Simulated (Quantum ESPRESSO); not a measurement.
# TlCl (Pm-3m): functionals and potentials for phonons, part 3 of 4

How much do the vibrations of TlCl (Pm-3m) move from one level of theory to another?

Quantum ESPRESSO 7.5; DFT LDA, scalar-relativistic, plane waves, PseudoDojo norm-conserving pseudopotentials.

So far, mean static dielectric tensor (ions relaxed, fixed cell): step 6 (modes with the sum rule) 42.0.

The database entry behind the starting cell differs from later determinations by our own check (0.1 to 0.3 % short, probably kX units), so it need not match the best structure at ambient conditions.

In doubt: a PseudoDojo file used here is known to give poor structures and forces (steps 9, 10, 11, 12, 13), so the values of those runs are not to be relied on.

## 9. Self-consistent run for the response, PBE, PseudoDojo NC

Level of this step: DFT PBE, scalar-relativistic, plane waves, PseudoDojo norm-conserving pseudopotentials (Quantum ESPRESSO).

Contents of scf.in:

```
&control
   calculation = 'scf'
   prefix = 'x'
   outdir = './tmp'
   pseudo_dir = './pseudo'
   tprnfor = .true.
   tstress = .true.
/
&system
   ibrav = 1
   celldm(1) = 7.36540056
   nat = 2
   ntyp = 2
   ecutwfc = 60.0
   occupations = 'fixed'
   nbnd = 12
/
&electrons
   conv_thr = 1.0d-12
   mixing_beta = 0.7
   electron_maxstep = 100
/
ATOMIC_SPECIES
 Tl    204.3800  Tl.upf
 Cl     35.4500  Cl.upf
ATOMIC_POSITIONS crystal
 Tl     0.000000000   0.000000000   0.000000000
 Cl     0.500000000   0.500000000   0.500000000
K_POINTS automatic
 6 6 6 0 0 0
```

On the command line:

```console
> OMP_NUM_THREADS=1 mpirun -n 4 pw.x -nk 4 -in scf.in > scf.out
```

The log of the run:

```text
[banners, grids, parts of the stress and lines that vanish by symmetry left out]
[banner, memory and clock lines left out]
Program PWSCF v.7.5

[...]
kinetic-energy cutoff     =      60.0000  Ry
     charge density cutoff     =     240.0000  Ry
     scf convergence threshold =      1.0E-12
[...]
Exchange-correlation= PBE
                           (   1   4   3   4   0   0   0)
[...]
48 Sym. Ops., with inversion, found
[...]
number of k points=    20
[...]
End of self-consistent calculation
[...]
highest occupied, lowest unoccupied level (ev):     4.7359    6.9372
!    total energy              =    -154.55576115 Ry
[...]
convergence has been achieved in  11 iterations
[...]
atom    1 type  1   force =     0.00000000    0.00000000    0.00000000
     atom    2 type  2   force =     0.00000000    0.00000000    0.00000000
     Total force =     0.000000     Total SCF correction =     0.000000
[...]
total   stress  (Ry/bohr**3)                   (kbar)     P=       -0.10
[...]
XML data file, charge density, pseudopotentials, collected wavefunctions
```

Elapsed: 8.1 s, on 4 MPI ranks of Intel Xeon at 2.70GHz, shared host.

This step gave:

- pressure: -0.01 GPa

## 10. Zone-centre response, PBE, PseudoDojo NC

It starts from a fresh copy of the ground state of step 9.

Contents of ph.in:

```
phonons
&inputph
   prefix = 'x'
   outdir = './tmp'
   fildyn = 'g.dyn'
   tr2_ph = 1.0d-18
   epsil = .true.
/
0.000000000000 0.000000000000 0.000000000000
```

On the command line:

```console
> OMP_NUM_THREADS=1 mpirun -n 4 ph.x -nk 4 -in ph.in > ph.out
```

The log of the run:

```text
[banners, grids, parts of the stress and lines that vanish by symmetry left out]
[banner, memory and clock lines left out]
Program PHONON v.7.5

[...]
Exchange-correlation= PBE
                           (   1   4   3   4   0   0   0)
[...]
kinetic-energy cut-off    =      60.0000  Ry
     charge density cut-off    =     240.0000  Ry
     convergence threshold     =      1.0E-18
[...]
Exchange-correlation= PBE
                           (   1   4   3   4   0   0   0)
[...]
q = (   0.0000000   0.0000000   0.0000000 )
     49 Sym.Ops. (with q -> -q+G )
     G cutoff =  329.7951  (  25173 G-vectors)     FFT grid: ( 40, 40, 40)
     number of k points=    20
[...]
Mode symmetry, O_h (m-3m)  point group:
[...]
Dielectric constant
[...]
End of electric fields calculation
          Dielectric constant in cartesian axis
          (       5.084324000       0.000000000       0.000000000 )
[...]
Ey  (        0.00000        1.96983        0.00000 )
      Ez  (        0.00000        0.00000        1.96983 )
           atom    2  Cl    Mean Z*:       -1.97635
      Ex  (       -1.97635        0.00000        0.00000 )
      Ey  (        0.00000       -1.97635        0.00000 )
      Ez  (        0.00000        0.00000       -1.97635 )
          Effective charges Sum: Mean:       -0.00652
[...]
Effective charges (d Force / dE) in cartesian axis with asr applied:
           atom    1  Tl    Mean Z*:        1.97309
[...]
atom    2  Cl    Mean Z*:       -1.97309
[...]
q = (    0.000000000   0.000000000   0.000000000 )
[...]
freq (    1) =       0.050959 [THz] =       1.699815 [cm-1]
     freq (    2) =       0.050959 [THz] =       1.699815 [cm-1]
     freq (    3) =       0.050959 [THz] =       1.699815 [cm-1]
     freq (    4) =       0.677987 [THz] =      22.615224 [cm-1]
     freq (    5) =       0.677987 [THz] =      22.615224 [cm-1]
     freq (    6) =       0.677987 [THz] =      22.615224 [cm-1]
[...]
Mode symmetry, O_h (m-3m)  point group:
     freq (   1-   3) =          1.7  [cm-1]   --> T_1u G_15  G_4- I
     freq (   4-   6) =         22.6  [cm-1]   --> T_1u G_15  G_4- I
```

Wall time 86 s (4 MPI ranks); 5.7 min of CPU time.

Numbers from this step:

- miss of the charge sum rule: 0.006520 e
- largest acoustic frequency at the zone centre before the sum rule: 1.7 cm⁻¹
- highest optical zone-centre mode (no LO-TO term): 22.62 cm⁻¹
- lowest optical zone-centre mode: 22.62 cm⁻¹
- mean high-frequency dielectric constant: 5.084
- largest Born charge in size (third of the trace): 1.976 e

Born charge (rows field, columns displacement), before the sum rule (e), principal values of the symmetric part by kind of site:

```
atom  atoms with these values    low  middle   high   mean
 Tl1                        1   1.97    1.97   1.97   1.97
 Cl2                        1  -1.98   -1.98  -1.98  -1.98
```

In full for Tl1:

```
1.97 0.00 0.00
0.00 1.97 0.00
0.00 0.00 1.97
```

The acoustic modes at Γ come out as far as 1.7 cm⁻¹ from zero, where they should vanish, a small numerical error; the Born charges miss their sum rule by 0.0065 e, which is good.

## 11. Modes with the sum rule, PBE, PseudoDojo NC

Contents of dynmat.in:

```
&input
   fildyn = 'g.dyn'
   asr = 'simple'
   fileig = 'dynmat.eig'
   lperm = .true.
/
```

On the command line:

```console
> dynmat.x -in dynmat.in > dynmat.out
```

The log of the run:

```text
[banners, grids, parts of the stress and lines that vanish by symmetry left out]
[banner, memory and clock lines left out]
Program DYNMAT v.7.5

     Reading Dynamical Matrix from file g.dyn
     ...Force constants read
     ...epsilon and Z* read
     A direction for q was not specified:TO-LO splitting will be absent

     Polarizability (A^3 units)
     multiply by 0.423470 for Clausius-Mossotti correction
        19.244332    0.000000    0.000000
         0.000000   19.244332    0.000000
[...]
IR activities are in (D/A)^2/amu units

# mode   [cm-1]    [THz]      IR
    1     -0.00   -0.0000    0.0000
    2     -0.00   -0.0000    0.0000
    3     -0.00   -0.0000    0.0000
    4     22.35    0.6699    2.9731
    5     22.35    0.6699    2.9731
    6     22.35    0.6699    2.9731

Electronic dielectric permittivity tensor (relative, adimensional)
[...]
... with zone-center polar mode contributions
[...]
0.000000  219.565278   -0.000000
         0.000000   -0.000000  219.565278
```

Elapsed: 0.71 s, on 1 thread.

This step gave:

- highest optical zone-centre mode (no LO-TO term): 22.35 cm⁻¹
- lowest optical zone-centre mode: 22.35 cm⁻¹
- mean static dielectric constant: 219.6

Unit eigenvectors of the mass-weighted matrix after the sum rule; no LO-TO term. The modes at Γ (shares of kinetic energy by element, %):

```
mode  frequency (cm⁻¹)  symmetry  Tl %  Cl %
   1               0.0  acoustic    85    15
   2               0.0  acoustic    85    15
   3               0.0  acoustic    85    15
   4              22.4       T1u    15    85
   5              22.4       T1u    15    85
   6              22.4       T1u    15    85
```

With PBE and PseudoDojo NC the highest optical mode lies at 22 cm⁻¹, -65.5 % from the first level, in a cell 17.6 % larger.

## 12. Check by a frozen phonon, PBE, PseudoDojo NC

The atoms are moved along one mode, by 0.015 Å at most in any Cartesian component, and the restoring forces give its frequency without the response code: a check of the response kernel of this functional.

Contents of frozen.in:

```
&control
   calculation = 'scf'
   prefix = 'x'
   outdir = './tmp'
   pseudo_dir = './pseudo'
   tprnfor = .true.
/
&system
   ibrav = 1
   celldm(1) = 7.36540056
   nat = 2
   ntyp = 2
   ecutwfc = 60.0
   occupations = 'fixed'
   nbnd = 12
/
&electrons
   conv_thr = 1.0d-11
   mixing_beta = 0.7
   electron_maxstep = 100
/
ATOMIC_SPECIES
 Tl    204.3800  Tl.upf
 Cl     35.4500  Cl.upf
ATOMIC_POSITIONS crystal
 Tl    -0.000667621   0.000000000   0.000000000
 Cl     0.503848520   0.500000000   0.500000000
K_POINTS automatic
 6 6 6 0 0 0
```

On the command line:

```console
> OMP_NUM_THREADS=1 mpirun -n 4 pw.x -nk 4 -in frozen.in > frozen.out
```

The log of the run:

```text
[banners, grids, parts of the stress and lines that vanish by symmetry left out]
[banner, memory and clock lines left out]
Program PWSCF v.7.5

     G-vector sticks info

     bravais-lattice index     =            1
     lattice parameter (alat)  =       7.3654  a.u.
     unit-cell volume          =     399.5665 (a.u.)^3
     number of atoms/cell      =            2
     number of atomic types    =            2
     number of electrons       =        20.00
     number of Kohn-Sham states=           12
     kinetic-energy cutoff     =      60.0000  Ry
     charge density cutoff     =     240.0000  Ry
     scf convergence threshold =      1.0E-11
     mixing beta               =       0.7000
     number of iterations used =            8  plain     mixing
     Exchange-correlation= PBE
                           (   1   4   3   4   0   0   0)

     celldm(1)=   7.365401  celldm(2)=   0.000000  celldm(3)=   0.000000
     celldm(4)=   0.000000  celldm(5)=   0.000000  celldm(6)=   0.000000

     crystal axes: (cart. coord. in units of alat)
               a(1) = (   1.000000   0.000000   0.000000 )
               a(2) = (   0.000000   1.000000   0.000000 )
               a(3) = (   0.000000   0.000000   1.000000 )

     reciprocal axes: (cart. coord. in units 2 pi/alat)
               b(1) = (  1.000000  0.000000  0.000000 )
               b(2) = (  0.000000  1.000000  0.000000 )
               b(3) = (  0.000000  0.000000  1.000000 )

     PseudoPot. # 1 for Tl read from file:
     ./pseudo/Tl.upf
     Pseudo is Norm-conserving + core correction, Zval = 13.0
     Using radial grid of 2032 points,  6 beta functions with:
                l(1) =   0
                l(2) =   0
                l(3) =   1
                l(4) =   1
                l(5) =   2
                l(6) =   2

     PseudoPot. # 2 for Cl read from file:
     ./pseudo/Cl.upf
     Pseudo is Norm-conserving + core correction, Zval =  7.0
     Using radial grid of 1028 points,  6 beta functions with:
                l(1) =   0
                l(2) =   0
                l(3) =   1
                l(4) =   1
                l(5) =   2
                l(6) =   2

     atomic species   valence    mass     pseudopotential
     Tl               13.00   204.38000     Tl( 1.00)
     Cl                7.00    35.45000     Cl( 1.00)

      8 Sym. Ops. (no inversion) found

   Cartesian axes

     site n.     atom                  positions (alat units)
         1        Tl     tau(   1) = (  -0.0006676   0.0000000   0.0000000  )
         2        Cl     tau(   2) = (   0.5038485   0.5000000   0.5000000  )

     number of k points=    40
                       cart. coord. in units 2pi/alat
        k(    1) = (   0.0000000   0.0000000   0.0000000), wk =   0.0092593
        k(    2) = (   0.0000000   0.0000000   0.1666667), wk =   0.0370370
        k(    3) = (   0.0000000   0.0000000   0.3333333), wk =   0.0370370
        [... further k-points left out ...]

     Dense  grid:    25173 G-vectors     FFT dimensions: (  40,  40,  40)

     Initial potential from superposition of free atoms

     starting charge      19.9950, renormalised to      20.0000
     Starting wfcs are   13 randomized atomic wfcs

     per-process dynamical memory:    25.5 Mb

     Self-consistent Calculation

     iteration #  1     ecut=    60.00 Ry     beta= 0.70
     Davidson diagonalization with overlap
     ethr =  1.00E-02,  avg # of iterations =  2.4

     Threshold (ethr) on eigenvalues was too large:
     Diagonalizing with lowered threshold

     Davidson diagonalization with overlap
     ethr =  5.03E-04,  avg # of iterations =  1.6

     total energy              =    -154.51533239 Ry
     estimated scf accuracy    <       0.09639945 Ry

     iteration #  2     ecut=    60.00 Ry     beta= 0.70
     Davidson diagonalization with overlap
     ethr =  4.82E-04,  avg # of iterations =  2.4

     total energy              =    -154.54319820 Ry
     estimated scf accuracy    <       0.05905250 Ry

     iteration #  3     ecut=    60.00 Ry     beta= 0.70
     Davidson diagonalization with overlap
     ethr =  2.95E-04,  avg # of iterations =  2.0

     total energy              =    -154.55561863 Ry
     estimated scf accuracy    <       0.00042066 Ry

     iteration #  4     ecut=    60.00 Ry     beta= 0.70
     Davidson diagonalization with overlap
     ethr =  2.10E-06,  avg # of iterations =  5.0

     total energy              =    -154.55575714 Ry
     estimated scf accuracy    <       0.00005533 Ry

     iteration #  5     ecut=    60.00 Ry     beta= 0.70
     Davidson diagonalization with overlap
     ethr =  2.77E-07,  avg # of iterations =  2.1

     total energy              =    -154.55575659 Ry
     estimated scf accuracy    <       0.00000972 Ry

     iteration #  6     ecut=    60.00 Ry     beta= 0.70
     Davidson diagonalization with overlap
     ethr =  4.86E-08,  avg # of iterations =  2.3

     total energy              =    -154.55576048 Ry
     estimated scf accuracy    <       0.00000297 Ry

     iteration #  7     ecut=    60.00 Ry     beta= 0.70
     Davidson diagonalization with overlap
     ethr =  1.48E-08,  avg # of iterations =  1.1

     total energy              =    -154.55576036 Ry
     estimated scf accuracy    <       0.00000062 Ry

     iteration #  8     ecut=    60.00 Ry     beta= 0.70
     Davidson diagonalization with overlap
     ethr =  3.09E-09,  avg # of iterations =  2.1

     total energy              =    -154.55576050 Ry
     estimated scf accuracy    <          5.1E-09 Ry

     iteration #  9     ecut=    60.00 Ry     beta= 0.70
     Davidson diagonalization with overlap
     ethr =  2.57E-11,  avg # of iterations =  4.9

     total energy              =    -154.55576050 Ry
     estimated scf accuracy    <          2.0E-10 Ry

     iteration # 10     ecut=    60.00 Ry     beta= 0.70
     Davidson diagonalization with overlap
     ethr =  1.01E-12,  avg # of iterations =  3.0

     End of self-consistent calculation

          k = 0.0000 0.0000 0.0000 (  3119 PWs)   bands (ev):

    -8.7447  -5.0988  -5.0988  -4.8856  -4.8856  -4.8855   0.2933   3.4376
     3.4376   3.4381  12.3561  12.3702

          k = 0.0000 0.0000 0.1667 (  3118 PWs)   bands (ev):

    -8.6936  -5.0959  -5.0603  -4.9026  -4.9026  -4.8840   0.1082   3.5289
     3.5290   3.6186  10.3207  12.0995

     [... levels at further k-points left out ...]

     highest occupied, lowest unoccupied level (ev):     4.7359    6.9372

!    total energy              =    -154.55576050 Ry
     estimated scf accuracy    <          5.5E-12 Ry

     The total energy is the sum of the following terms:
     one-electron contribution =     -32.12708119 Ry
     hartree contribution      =      28.67514241 Ry
     xc contribution           =     -47.31103855 Ry
     ewald contribution        =    -103.79278318 Ry

     convergence has been achieved in  10 iterations

     Forces acting on atoms (cartesian axes, Ry/au):

     atom    1 type  1   force =     0.00003977    0.00000000    0.00000000
     atom    2 type  2   force =    -0.00003977    0.00000000    0.00000000

     Total force =     0.000056     Total SCF correction =     0.000002

     XML data file, charge density, pseudopotentials, collected wavefunctions
```

Elapsed: 14 s, on 4 MPI ranks.

Read from the output:

* frequency from the forces: 22.9 cm⁻¹
* frequency from linear response: 22.4 cm⁻¹

The forces give 22.9 cm⁻¹ against 22.4 cm⁻¹ from linear response after the sum rule.

## 13. Modes along a direction of q (0 0 1)

Contents of dynmat.in:

```
&input
   fildyn = 'g.dyn'
   asr = 'simple'
   fileig = 'dynmat.eig'
   q(1) = 0.0
   q(2) = 0.0
   q(3) = 1.0
/
```

On the command line:

```console
> dynmat.x -in dynmat.in > dynmat.out
```

The log of the run:

```text
[banner, memory and clock lines left out]
Program DYNMAT v.7.5

     Reading Dynamical Matrix from file g.dyn
     ...Force constants read
     ...epsilon and Z* read

     Polarizability (A^3 units)
     multiply by 0.423470 for Clausius-Mossotti correction
        19.244332    0.000000    0.000000
         0.000000   19.244332    0.000000
         0.000000    0.000000   19.244332

     IR activities are in (D/A)^2/amu units

# mode   [cm-1]    [THz]      IR
    1     -0.00   -0.0000    0.0000
    2     -0.00   -0.0000    0.0000
    3     -0.00   -0.0000    0.0000
    4     22.35    0.6699    2.9731
    5     22.35    0.6699    2.9731
    6    146.84    4.4023    2.9731
```

Wall time 0.72 s (1 thread).

Read from the output:

* highest mode moved by the LO-TO term: 146.8 cm⁻¹

Zone-centre frequencies as printed; negative means imaginary. Modes:

```
mode  frequency (cm⁻¹)
   1                 0
   2                 0
   3                 0
   4             22.35
   5             22.35
   6             146.8
```

The field moves one mode, from 22 to 147 cm⁻¹; the others stay.

## 14. Relaxation, PBEsol, PseudoDojo NC

The potential files change with the level, under the same file names as before.

This step: DFT PBEsol, scalar-relativistic, plane waves, PseudoDojo norm-conserving pseudopotentials (Quantum ESPRESSO 7.5).

Contents of relax.in:

```
&control
   calculation = 'vc-relax'
   prefix = 'x'
   outdir = './tmp'
   pseudo_dir = './pseudo'
   tprnfor = .true.
   tstress = .true.
   forc_conv_thr = 2.0d-05
   etot_conv_thr = 1.0d-07
   nstep = 40
/
&system
   ibrav = 1
   celldm(1) = 6.97883131
   nat = 2
   ntyp = 2
   ecutwfc = 74
   occupations = 'fixed'
   nbnd = 12
/
&electrons
   conv_thr = 1.0d-11
   mixing_beta = 0.7
   electron_maxstep = 100
/
&ions
/
&cell
   press_conv_thr = 0.2
/
ATOMIC_SPECIES
 Tl    204.3800  Tl.upf
 Cl     35.4500  Cl.upf
ATOMIC_POSITIONS crystal
 Tl     0.000000000   0.000000000   0.000000000
 Cl     0.500000000   0.500000000   0.500000000
K_POINTS automatic
 6 6 6 0 0 0
```

On the command line:

```console
> OMP_NUM_THREADS=1 mpirun -n 4 pw.x -nk 4 -in relax.in > relax.out
```

The log of the run:

```text
[banners, grids, parts of the stress and lines that vanish by symmetry left out]
[banner, memory and clock lines left out]
Program PWSCF v.7.5

[...]
kinetic-energy cutoff     =      74.0000  Ry
     charge density cutoff     =     296.0000  Ry
     scf convergence threshold =      1.0E-11
[...]
energy convergence thresh.=      1.0E-07
     force convergence thresh. =      2.0E-05
     press convergence thresh. =      2.0E-01
     Exchange-correlation= PBESOL
                           (   1   4  10   8   0   0   0)
[...]
48 Sym. Ops., with inversion, found
[...]
number of k points=    20
[...]
End of self-consistent calculation
[...]
highest occupied, lowest unoccupied level (ev):     6.9772    8.6013
!    total energy              =    -154.23128027 Ry
[...]
convergence has been achieved in  10 iterations
[...]
charge density cutoff     =     296.0000  Ry
     scf convergence threshold =      1.0E-13
[...]
press convergence thresh. =      2.0E-01
     Exchange-correlation= PBESOL
                           (   1   4  10   8   0   0   0)
[...]
48 Sym. Ops., with inversion, found
[...]
number of k points=    20
[...]
c_bands:  1 eigenvalues not converged
[...]
End of self-consistent calculation
[...]
highest occupied, lowest unoccupied level (ev):     6.0336    7.8354
!    total energy              =    -154.23274066 Ry
[...]
convergence has been achieved in  11 iterations
[...]
atom    1 type  1   force =     0.00000000    0.00000000    0.00000000
     atom    2 type  2   force =     0.00000000    0.00000000    0.00000000
     Total force =     0.000000     Total SCF correction =     0.000000
[...]
total   stress  (Ry/bohr**3)                   (kbar)     P=        0.01
[...]
XML data file, charge density, pseudopotentials, collected wavefunctions
```

Run time: 31 s. Hardware: 4 MPI ranks.

Step by step:

```
step  energy less that of the first step (eV)  largest force (eV/Å)  pressure (GPa)  volume (Å³)
   1                                   0.0000                0.0000            2.15        50.37
   2                                  -0.0067                0.0000            1.71        50.92
   3                                  -0.0123                0.0000            1.26        51.53
   4                                  -0.0178                0.0000            0.64        52.46
   5                                  -0.0198                0.0000            0.04        53.44
   6                                  -0.0198                0.0000            0.00        53.52
   7                                  -0.0198                0.0000            0.00        53.52
   8                                  -0.0199                0.0000            0.00        53.52
```

```
conventional cell, symmetrised  before  after  change
                         a (Å)   3.693  3.769  +2.0 %
                         b (Å)   3.693  3.769  +2.0 %
                         c (Å)   3.693  3.769  +2.0 %
              volume (Å³/atom)   25.18  26.76  +6.3 %
```

Final coordinates:

```xyz
2
Lattice="3.7685 0.0000 0.0000 0.0000 3.7685 0.0000 0.0000 0.0000 3.7685" Properties=species:S:1:pos:R:3 pbc="T T T"
Tl    0.0000    0.0000    0.0000
Cl    1.8843    1.8843    1.8843
```

Numbers from this step:

- volume per atom: 26.76 Å³
- pressure: 0.001 GPa
- gap on the k-mesh: 1.802 eV

The volume changes by +6.3 % from the cell with which this run began.

[end of part 3 of 4]

[Host names and launcher messages were left out of these logs when they were recorded.]

[Logs are printed without paths, hosts, clocks, repeated set-up lines and the standing remarks that a program may print on its own settings, such as how far it seeks lower states.]

[Hosts, paths, dates, database ids (printed as entryN), source tags and the programs' standing remarks are cut or masked in the printed files.]
